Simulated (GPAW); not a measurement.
# Calculated records

```
How MgI2 absorbs and reflects light
1.0
     4.14000    0.00000    0.00000
    -2.07000    3.58535    0.00000
     0.00000    0.00000    6.88000
I Mg
2 1
Direct
  0.66667 0.33333 0.75000
  0.33333 0.66667 0.25000
  0.00000 0.00000 0.00000
# method: DFT, PBE, plane-wave PAW (GPAW data sets), scalar-relativistic, RPA, optical limit (and 2 further levels or steps)
# program: GPAW 26.7.0
# settings of one run: response mesh 9×9×5, line width 0.2 eV, local field cutoff 60 eV, cutoff 500 eV, RPA kernel
# cost: 3 runs, 4 min in all on 1 thread of Arm Neoverse V2, shared host (the runs of this entry)
# notes: The database entry behind the starting cell has ideal inner coordinates that were not refined. Excitons and phonon-assisted transitions are missing; PBE gaps are as a rule too small, which pulls the onset down and ε∞ up. Distinct maxima of Im ε, read by a parabola through the highest points, lie at 5.64 eV (5.9) and 6.47 eV (6.1) for E ∥ x. Spin-orbit coupling is left out although heavy atoms are present.
# electronic dielectric constant ε∞, mean over x, y and z (by symmetry where fewer were run) (RPA): 4.01
# main peak of Im epsilon, first axis: 6.47 eV
# centre of weight of the strongest loss peak in the window, first axis: 16.3 eV
```

[Machine, clock and banner lines and Python warnings are left out of the logs.]

[Logs are printed without paths, hosts, clocks, repeated set-up lines and the standing remarks that a program may print on its own settings, such as how far it seeks lower states.]

[Hosts, paths, dates, database ids (printed as entryN), source tags and the programs' standing remarks are cut or masked in the printed files.]
